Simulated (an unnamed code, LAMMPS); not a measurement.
## Liquid mixture of diethyl ether and H2O at 260 K (219 atoms): a reference run and its variants

Density of this cell: 0.837 g/cm³. The cell holds 219 atoms: 36 C, 37 O and 146 H. Cell: a = 13.246 Å, b = 13.246 Å, c = 13.246 Å, α = 90.0°, β = 90.0°, γ = 90.0°. 9 diethyl ether, 28 H2O placed at random, at 0.837 g/cm³; overlaps pushed apart, then 10 ps at 450 K with MMFF94 bonds, angles, torsions, charges and radii (Halgren, J. Comput. Chem. 17, 490 (1996)) in harmonic and 12-6 forms; SPC/E water (Berendsen, Grigera and Straatsma, J. Phys. Chem. 91, 6269 (1987)). Snapshot after 20 ps at 260 K and fixed volume.

Geometry: as built.

Reference run: Kohn-Sham DFT, PBE+D4, PAW (set soft_2), plane waves (unnamed code), cutoff 420 eV, Γ point, fixed occupations.

```
r.m.s. force component                           : 0.6791 eV/Å
pressure                                         : -0.07132 GPa
gap (highest filled to lowest empty level) : 4.315 eV
SCF cycles                                       : 9
time                                             : 27 s on 4 threads of Intel Xeon Platinum 8488C (Sapphire Rapids), shared host
```

Variants, in no order:
A. functional HSE06+D4
B. functional RPBE+D4
C. cutoff 500 eV

Q: Order the variants from the smallest to the largest r.m.s. change of the forces.

C, B, A.

```tsv
variant	Δ force, r.m.s. (meV/Å)	share of r.m.s. force (%)
C. cutoff 500 eV	5.33	0.785
B. functional RPBE+D4	68.0	10.0
A. functional HSE06+D4	256	37.8
```

[Logs are printed without paths, hosts, clocks, repeated set-up lines and the standing remarks that a program may print on its own settings, such as how far it seeks lower states.]

[Hosts, paths, dates, database ids (printed as entryN), source tags and the programs' standing remarks are cut or masked in the printed files.]

[The MMFF94 radii named for the starting cell were scaled by 0.96; in molecules described by MMFF94, hydrogen bound to N, O or S took a small fixed 12-6 site in their place.]
